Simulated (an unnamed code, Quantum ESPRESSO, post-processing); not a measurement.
# honeycomb InAs, 1 layer: response to a perpendicular field, part 5 of 6

Aim: how honeycomb InAs, 1 layer screens a field along its normal, and what the field does to its bands.

Quantum ESPRESSO 7.5; plane-wave DFT, vdW-DF-cx, GBRV ultrasoft pseudopotentials made under PBE; geometry and cross-check by the unnamed code with PAW datasets.

So far. Step 10 (Bands along a path: field 0.2 V/Å): Along this path the valence top lies at Γ and the conduction bottom at Γ. The valence levels at Γ and K lie only 0.01 eV apart, so strain, functional or spin-orbit coupling can change their order. Step 11 (SCF with pw.x: field -0.2 V/Å): The dipole goes from 0.0820 to 0.0202 e Å, 0.3092 e Å per V/Å.

## Step 12: Electrostatic potential

File f3.pot.in:

```
&inputpp
  prefix = 'f3'
  outdir = './out'
  filplot = 'f3.pot.dat'
  plot_num = 11
/
```

Command:

```
> OMP_NUM_THREADS=1 mpirun -n 4 pp.x -in f3.pot.in > f3.pot.out
```

Numbers from this step:

```
slope of the potential above                                          : -0.1998 eV/Å
upper vacuum line continued to the top atoms, over the valence top    : 4.955 eV
slope of the potential below                                          : -0.2000 eV/Å
lower vacuum line continued to the bottom atoms, over the valence top : 5.310 eV
```

The slope in the vacuum is -0.200 eV/Å for an applied -0.20 V/Å, as it should be.

Each curve counts from the valence top of its own run.

The runs together. The potential energy by z:

```csv
z (Å),potential at 0 V/Å (eV),potential at 0.1 V/Å (eV),potential at 0.2 V/Å (eV),potential at -0.2 V/Å (eV)
0.0,5.34,4.98,4.62,6.07
0.5,5.57,4.90,4.23,6.91
1.0,5.57,4.95,4.33,6.81
1.5,5.57,5.00,4.43,6.71
2.0,5.57,5.05,4.53,6.61
2.5,5.57,5.10,4.63,6.51
3.0,5.57,5.15,4.73,6.41
3.5,5.57,5.20,4.83,6.31
4.0,5.57,5.25,4.93,6.21
4.5,5.57,5.30,5.03,6.11
5.0,5.56,5.35,5.13,6.01
5.5,5.56,5.39,5.22,5.90
6.0,5.52,5.40,5.28,5.77
6.5,5.40,5.33,5.25,5.56
7.0,4.96,4.92,4.88,5.04
7.5,3.30,3.28,3.27,3.33
8.0,3.59,3.58,3.58,3.59
8.5,14.3,14.3,14.3,14.3
9.0,-5.74,-5.74,-5.74,-5.74
9.5,-6.07,-6.06,-6.06,-6.07
10.0,0.655,0.662,0.670,0.642
10.5,3.68,3.70,3.73,3.63
11.0,4.37,4.43,4.49,4.26
11.5,4.58,4.68,4.78,4.39
12.0,4.64,4.79,4.93,4.36
12.5,4.66,4.85,5.05,4.28
13.0,4.66,4.91,5.15,4.19
13.5,4.67,4.96,5.25,4.09
14.0,4.67,5.01,5.35,3.99
14.5,4.67,5.06,5.45,3.89
15.0,4.67,5.11,5.55,3.79
15.5,4.67,5.16,5.65,3.69
16.0,4.67,5.21,5.75,3.59
16.5,4.67,5.26,5.85,3.49
17.0,4.67,5.31,5.95,3.39
17.5,5.14,5.08,5.03,5.25
```

## Step 13: Bands along a path: field -0.2 V/Å

File f3.bands.in:

```
&control
  prefix = 'f3.bands'
  outdir = './out'
  pseudo_dir = './pseudo'
  calculation = 'bands'
  tefield = .true.
  dipfield = .true.
/
&system
  ibrav = 0
  nat = 2
  ntyp = 2
  ecutwfc = 40
  ecutrho = 200
  input_dft = 'vdw-df-cx'
  occupations = 'smearing'
  smearing = 'fd'
  degauss = 0.004
  edir = 3
  emaxpos = 0.97
  eopreg = 0.04
  eamp = -0.00388938
  nbnd = 15
/
&electrons
  conv_thr = 1e-07
  mixing_beta = 0.4
  electron_maxstep = 120
  mixing_mode = 'local-TF'
/
ATOMIC_SPECIES
  As  74.9216  as_pbe_v1.uspp.F.UPF
  In  114.8180  in_pbe_v1.4.uspp.F.UPF
CELL_PARAMETERS angstrom
  4.35999999999991 0.00000000000000 0.00000000000000
  -2.17999999999996 3.77587076050008 0.00000000000000
  0.00000000000000 0.00000000000000 17.66000000000000
ATOMIC_POSITIONS crystal
  As  0.666666666667 0.333333333333 0.481313703300
  In  0.333333333333 0.666666666667 0.518686296700
K_POINTS crystal_b
4
  0.0000000000 0.0000000000 0.0000000000 14
  0.5000000000 0.0000000000 0.0000000000 14
  0.3333333333 0.3333333333 0.0000000000 14
  0.0000000000 0.0000000000 0.0000000000 1
```

Command:

```
> cp -r out/f3.save out/f3.bands.save
> cp out/f3.xml out/f3.bands.xml
> OMP_NUM_THREADS=1 mpirun -n 4 pw.x -nk 4 -in f3.bands.in > f3.bands.out
```

The program printed:

```text
[banner, memory and clock lines left out]
Program PWSCF v.7.5 starts
[citation notice left out]

[...]
bravais-lattice index     =            0
     lattice parameter (alat)  =       8.2392  a.u.
     unit-cell volume          =    1961.9634 (a.u.)^3
     number of atoms/cell      =            2
     number of atomic types    =            2
     number of electrons       =        18.00
     number of Kohn-Sham states=           15
     kinetic-energy cutoff     =      40.0000  Ry
     charge density cutoff     =     200.0000  Ry
     Exchange-correlation= VDW-DF-CX
                           (   1   4  27   0   1   0   0)

[...]
PseudoPot. # 1 for As read from file:
     ./pseudo/as_pbe_v1.uspp.F.UPF
     Pseudo is Ultrasoft + core correction, Zval =  5.0
     Generated by new atomic code, or converted to UPF format
     Using radial grid of  875 points,  6 beta functions with:
                l(1) =   0
                l(2) =   0
                l(3) =   1
                l(4) =   1
                l(5) =   2
                l(6) =   2
     Q(r) pseudized with  8 coefficients,  rinner =    1.300   1.300   1.300
                                                       1.300   1.300

     PseudoPot. # 2 for In read from file:
     ./pseudo/in_pbe_v1.4.uspp.F.UPF
     Pseudo is Ultrasoft + core correction, Zval = 13.0
     Generated by new atomic code, or converted to UPF format
     Using radial grid of  889 points,  6 beta functions with:
                l(1) =   0
                l(2) =   0
                l(3) =   1
                l(4) =   1
                l(5) =   2
                l(6) =   2
     Q(r) pseudized with  6 coefficients,  rinner =    1.400   1.400   1.400
                                                       1.400   1.400

     atomic species   valence    mass     pseudopotential
     As                5.00    74.92160     As( 1.00)
     In               13.00   114.81800     In( 1.00)

     No symmetry found

[...]
number of k points=    43  Fermi-Dirac smearing, width (Ry)=  0.0040
[...]
Dense  grid:    93829 G-vectors     FFT dimensions: (  40,  40, 160)

     Smooth grid:    67179 G-vectors     FFT dimensions: (  36,  36, 135)

     The potential is recalculated from file :
     ./out/f3.bands.save/charge-density

     negative rho (up, down):  2.389E-04 0.000E+00

     %%%%%%%%%%%%%%%%%%%%%%%%%%%%%%%%%%%%%%%%%%%%%%%%%%%%%%%%%%%%%%%%%%%%%%%%
     %                                                                      %
     % You are using vdW-DF, which was implemented by the Thonhauser group. %
     % possible and the two reviews that describe the various versions:     %
     %                                                                      %
     %                                                                      %
     % If you are calculating stress with vdW-DF, please also cite:         %
     %                                                                      %
     %                                                                      %
     %%%%%%%%%%%%%%%%%%%%%%%%%%%%%%%%%%%%%%%%%%%%%%%%%%%%%%%%%%%%%%%%%%%%%%%%

     %%%%%%%%%%%%%%%%%%%%%%%%%%%%%%%%%%%%%%%%%%%%%%%%%%%%%%%%%%%%%%%%%%%%%%%%
     %                                                                      %
     %  vdW-DF NEWS:                                                        %
     %                                                                      %
     %  * vdW-DF3 is now available. DOI: 10.1021/acs.jctc.0c00471           %
     %    use with input_dft = 'vdW-DF3-opt1' or 'vdW-DF3-opt2'             %
     %                                                                      %
     %  * Unscreened and range-separated hybrid vdW-DF-cx functionals       %
     %    DOI: 10.1063/1.4986522 and 10.1088/1361-648X/ac2ad2               %
     %    use with input_dft = 'vdW-DF-cx0'    and 'vdW-DF-ahcx'            %
     %  * Unscreened and range-separated hybrid vdW-DF2-b86r functionals    %
     %    DOI: 10.1063/1.4986522 and DOI: 10.1103/PhysRevX.12.041003        %
     %    use with input_dft = 'vdW-DF2-br0' and 'vdW-DF2-ahbr'             %
     %                                                                      %
     %%%%%%%%%%%%%%%%%%%%%%%%%%%%%%%%%%%%%%%%%%%%%%%%%%%%%%%%%%%%%%%%%%%%%%%%

     Adding external electric field

     Computed dipole along edir(3) :
        Dipole                0.0381 Ry au,          0.0968 Debye
        Dipole field          0.0002 Ry au,

        E field amplitude [Ha a.u.]: -3.8894E-03
        Potential amp.       -0.2648 Ry
        Total length         32.0377 bohr

     Starting wfcs are   13 randomized atomic wfcs +    2 random wfcs

     Band Structure Calculation
     Davidson diagonalization with overlap

     ethr =  5.56E-10,  avg # of iterations = 56.5

     End of band structure calculation

          k = 0.0000 0.0000 0.0000 (  8377 PWs)   bands (ev):

   -17.0630 -16.9564 -16.9564 -16.8761 -16.8761 -13.4198  -5.3195  -3.0367
    -3.0367  -2.2870  -0.1807   1.1097   1.9189   1.9189   2.1242

          k = 0.0357 0.0206 0.0000 (  8395 PWs)   bands (ev):

   -17.0628 -16.9569 -16.9561 -16.8764 -16.8758 -13.4101  -5.3299  -3.2210
    -3.0581  -2.0994  -0.1658   1.1204   1.8775   1.9593   2.1426

[...]
```

Band numbers count within the set of bands kept for display. Electronic bands along the path, in eV, zero at the highest filled level of the SCF mesh; v1 is the highest filled band, c1 the lowest empty one:

```csv
point,v3,v2,v1,c1,c2,c3,c4
Γ,-2.28,0.00,0.00,0.75,2.86,4.15,4.96
halfway,-3.48,-1.09,-0.70,2.18,3.16,4.34,5.17
M,-5.00,-1.22,-0.43,1.68,2.72,5.42,6.03
halfway,-4.99,-2.00,-0.20,1.79,3.84,5.49,6.05
K,-5.02,-2.51,0.00,1.74,5.08,5.62,5.97
halfway,-3.78,-1.20,-0.93,2.42,3.79,4.30,4.89
Γ,-2.28,0.00,0.00,0.75,2.86,4.15,4.96
```

The electronic bands as a text plot (rows in eV, shown from -5.0 to 5.2 only):

```
    4.9 |++++   +++     +++           +++++++++++  +++       ++++
    4.5 |    +++   +++++             +         +++++  +++++++
    4.1 |++++++++++                 +            ++++++++++++++++
    3.7 |                         ++                ++++
    3.3 |     +++++++           ++                      +++
    2.8 |+++++       +++++++++++                           ++++++
    2.4 |                                        ++++++++
    2.0 |     +++++++++++++      +++++      +++++        ++
    1.6 |    +             ++++++     ++++++               +++
    1.1 | +++                                                 ++
    0.7 |+                                                      +
    0.3 |
   -0.1 |*******                ***************            ******
   -0.6 |  **   ****   *********               *****    ***  *
   -1.0 |    **************                         *********
   -1.4 |                  ******                  ***
   -1.8 |                        ***           ****
   -2.3 |*****                      ****  *****              ****
   -2.7 |     ***                       **               ****
   -3.1 |        **                                     *
   -3.5 |          *                                  **
   -4.0 |           ***                            ***
   -4.4 |              *                         **
   -4.8 |               *************************
         Γ                   M           K                      Γ
```

Upper empty bands that drop with the field can be states of the vacuum, held by the sawtooth; they depend on the cell's width.

Along this path the valence top lies at Γ and the conduction bottom at Γ. The valence levels at Γ and K lie only 0.00 eV apart, so strain, functional or spin-orbit coupling can change their order.

## Step 14: Valence density

plot_num = 0 writes the valence density.

File f0.rho.in:

```
&inputpp
  prefix = 'f0'
  outdir = './out'
  filplot = 'f0.rho.dat'
  plot_num = 0
/
```

Command:

```
> OMP_NUM_THREADS=1 mpirun -n 4 pp.x -in f0.rho.in > f0.rho.out
```

The program printed:

```text
[banner, memory and clock lines left out]
Program POST-PROC v.7.5 starts

          URL

     ./out/f0.save/

     IMPORTANT: XC functional enforced from input :
     Exchange-correlation= VDW-DF-CX
                           (   1   4  27   0   1   0   0)
     Any further DFT definition will be discarded
     Please, verify this is what you really want

     negative rho (up, down):  2.411E-04 0.000E+00

     %%%%%%%%%%%%%%%%%%%%%%%%%%%%%%%%%%%%%%%%%%%%%%%%%%%%%%%%%%%%%%%%%%%%%%%%
     %                                                                      %
     % You are using vdW-DF, which was implemented by the Thonhauser group. %
     % possible and the two reviews that describe the various versions:     %
     %                                                                      %
     %                                                                      %
     % If you are calculating stress with vdW-DF, please also cite:         %
     %                                                                      %
     %                                                                      %
     %%%%%%%%%%%%%%%%%%%%%%%%%%%%%%%%%%%%%%%%%%%%%%%%%%%%%%%%%%%%%%%%%%%%%%%%

     %%%%%%%%%%%%%%%%%%%%%%%%%%%%%%%%%%%%%%%%%%%%%%%%%%%%%%%%%%%%%%%%%%%%%%%%
     %                                                                      %
     %  vdW-DF NEWS:                                                        %
     %                                                                      %
     %  * vdW-DF3 is now available. DOI: 10.1021/acs.jctc.0c00471           %
     %    use with input_dft = 'vdW-DF3-opt1' or 'vdW-DF3-opt2'             %
     %                                                                      %
     %  * Unscreened and range-separated hybrid vdW-DF-cx functionals       %
     %    DOI: 10.1063/1.4986522 and 10.1088/1361-648X/ac2ad2               %
     %    use with input_dft = 'vdW-DF-cx0'    and 'vdW-DF-ahcx'            %
     %  * Unscreened and range-separated hybrid vdW-DF2-b86r functionals    %
     %    DOI: 10.1063/1.4986522 and DOI: 10.1103/PhysRevX.12.041003        %
     %    use with input_dft = 'vdW-DF2-br0' and 'vdW-DF2-ahbr'             %
     %                                                                      %
     %%%%%%%%%%%%%%%%%%%%%%%%%%%%%%%%%%%%%%%%%%%%%%%%%%%%%%%%%%%%%%%%%%%%%%%%

     Adding external electric field

     Computed dipole along edir(3) :
        Dipole                0.1549 Ry au,          0.3938 Debye
        Dipole field          0.0010 Ry au,

        Potential amp.       -0.0636 Ry
        Total length         32.0377 bohr

     Calling punch_plot, plot_num =   0
     Writing data to file  f0.rho.dat
     Message from routine chdens:
     namelist plot not found or invalid, exiting

Note: The following floating-point exceptions are signalling: IEEE_UNDERFLOW_FLAG
Note: The following floating-point exceptions are signalling: IEEE_UNDERFLOW_FLAG
Note: The following floating-point exceptions are signalling: IEEE_UNDERFLOW_FLAG
Note: The following floating-point exceptions are signalling: IEEE_UNDERFLOW_FLAG
```

This step gave:

* electrons by integration: 18.00 e

Mean over planes. The valence density, planar mean by z:

```
z (Å)  valence density, planar mean (e/Å³)
  4.5                               3.3e-5
  5.0                               1.3e-4
  5.5                               4.7e-4
  6.0                              0.00168
  6.5                              0.00614
  7.0                               0.0236
  7.5                               0.0816
  8.0                                0.183
  8.5                                0.364
  9.0                                0.787
  9.5                                0.568
 10.0                                0.132
 10.5                               0.0338
 11.0                              0.00960
 11.5                              0.00279
 12.0                               8.6e-4
 12.5                               2.6e-4
 13.0                               7.7e-5
```

Valence density in the ca plane at fractional y = 0.333, with atoms of As within 0.2 Å of it. It is the smooth field of the valence electrons, not physical close to the nuclei.

Values in units of 1e-1 e/Å³, 6 rows by 16 columns, each cell a mean:
```
0.0 0.0 0.0 0.0 0.0 0.0 0.7 3.6 2.9 0.5 0.0 0.0 0.0 0.0 0.0 0.0
0.0 0.0 0.0 0.0 0.0 0.1 1.6 6.2 3.6 0.6 0.0 0.0 0.0 0.0 0.0 0.0
0.0 0.0 0.0 0.0 0.0 0.1 1.3 4.9 3.7 0.5 0.0 0.0 0.0 0.0 0.0 0.0
0.0 0.0 0.0 0.0 0.0 0.0 0.4 2.5 2.3 0.4 0.0 0.0 0.0 0.0 0.0 0.0
0.0 0.0 0.0 0.0 0.0 0.0 0.1 0.9 1.7 0.4 0.0 0.0 0.0 0.0 0.0 0.0
0.0 0.0 0.0 0.0 0.0 0.0 0.2 1.1 1.7 0.4 0.0 0.0 0.0 0.0 0.0 0.0
```
Columns run along c (17.7 Å), rows up along a (4.4 Å). Atoms in or near the plane, at fractional coordinates: As at (0.48, 0.67).

The density integrates to 18.000 electrons, as the 18 of the input ask.

## Step 15: Valence density

File f2.rho.in:

```
&inputpp
  prefix = 'f2'
  outdir = './out'
  filplot = 'f2.rho.dat'
  plot_num = 0
/
```

Command:

```
> OMP_NUM_THREADS=1 mpirun -n 4 pp.x -in f2.rho.in > f2.rho.out
```

## Step 16: Charge moved by a field of 0.2 V/Å

Numbers from this step:

| Item | Value |
| --- | --- |
| largest charge moved across a plane | 0.001095 e/Å² |
| dipole step | -0.6774 eV |

The planar mean by z:

```csv
z (Å),planar mean (e/Å³)
2,3.2e-8
3,3.2e-7
4,3.1e-6
5,2.5e-5
6,1.3e-4
7,5.8e-4
8,2.8e-4
9,1.3e-4
10,-6.4e-4
11,-4.1e-4
12,-8.5e-5
13,-1.5e-5
14,-1.8e-6
15,-1.9e-7
16,-1.7e-8
```

Running integral, electrons below z against z:

z (Å), running integral, electrons below z (e/Å²) and a bar:
```
      2.5    0.00000 
      3.0    0.00000 
      3.5    0.00000 
      4.0    0.00000 
      4.5    0.00000 
      5.0    0.00001 
      5.5    0.00004 #
      6.0    0.00008 ##
      6.5    0.00019 #####
      7.0    0.00043 ############
      7.5    0.00077 ######################
      8.0    0.00102 ############################
      8.5    0.00104 #############################
      9.0    0.00107 ##############################
      9.5    0.00107 ##############################
     10.0    0.00085 ########################
     10.5    0.00050 ##############
     11.0    0.00023 #######
     11.5    0.00010 ###
     12.0    0.00004 #
     12.5    0.00002 
     13.0    0.00001 
     13.5    0.00000 
     14.0    0.00000 
     14.5    0.00000 
     15.0    0.00000
```

## Step 17: Polarisability from the dipole between 0 and 0.1 V/A

Read from the output:

- change of slope in the vacuum: 0.09998 eV/Å
- polarisability a cell: 4.441 Å³
- sheet polarisability 4πα/A: 3.390 Å

The change of the potential energy, second field less first by z:

z (Å), change of the potential energy, second field less first (eV) and a bar from the least value:
```
      0.0     -0.362 #######
      0.5     -0.669 
      1.0     -0.619 #
      1.5     -0.569 ##
      2.0     -0.519 ###
      2.5     -0.469 #####
      3.0     -0.419 ######
      3.5     -0.369 #######
      4.0     -0.319 ########
      4.5     -0.269 #########
      5.0     -0.220 ##########
      5.5     -0.171 ###########
      6.0     -0.123 #############
      6.5     -0.078 ##############
      7.0     -0.040 ##############
      7.5     -0.015 ###############
      8.0     -0.005 ###############
      8.5     -0.002 ###############
      9.0      0.001 ###############
      9.5      0.002 ###############
     10.0      0.006 ###############
     10.5      0.024 ################
     11.0      0.056 #################
     11.5      0.098 ##################
     12.0      0.144 ###################
     12.5      0.193 ####################
     13.0      0.242 #####################
     13.5      0.292 ######################
     14.0      0.342 #######################
     14.5      0.392 ########################
     15.0      0.442 #########################
     15.5      0.492 ###########################
     16.0      0.542 ############################
     16.5      0.592 #############################
     17.0      0.642 ##############################
     17.5     -0.055 ##############
```

## Step 18: Dipole against field

Dipole along the normal, dipole moment against applied field:

```
applied field (V/Å)  dipole along the normal, dipole moment (e·Å)
             -0.200                                        0.0202
              0.000                                        0.0820
              0.100                                         0.113
              0.200                                         0.144
```

(Part 5 of 6 ends here.)

[Logs are printed without paths, hosts, clocks, repeated set-up lines and the standing remarks that a program may print on its own settings, such as how far it seeks lower states.]

[Hosts, paths, dates, database ids (printed as entryN), source tags and the programs' standing remarks are cut or masked in the printed files.]

[Maps of the electrostatic potential energy from the unnamed code leave out the sawtooth potential of an applied field or a dipole correction, so their vacuum need not be flat; planar profiles and work functions include it.]
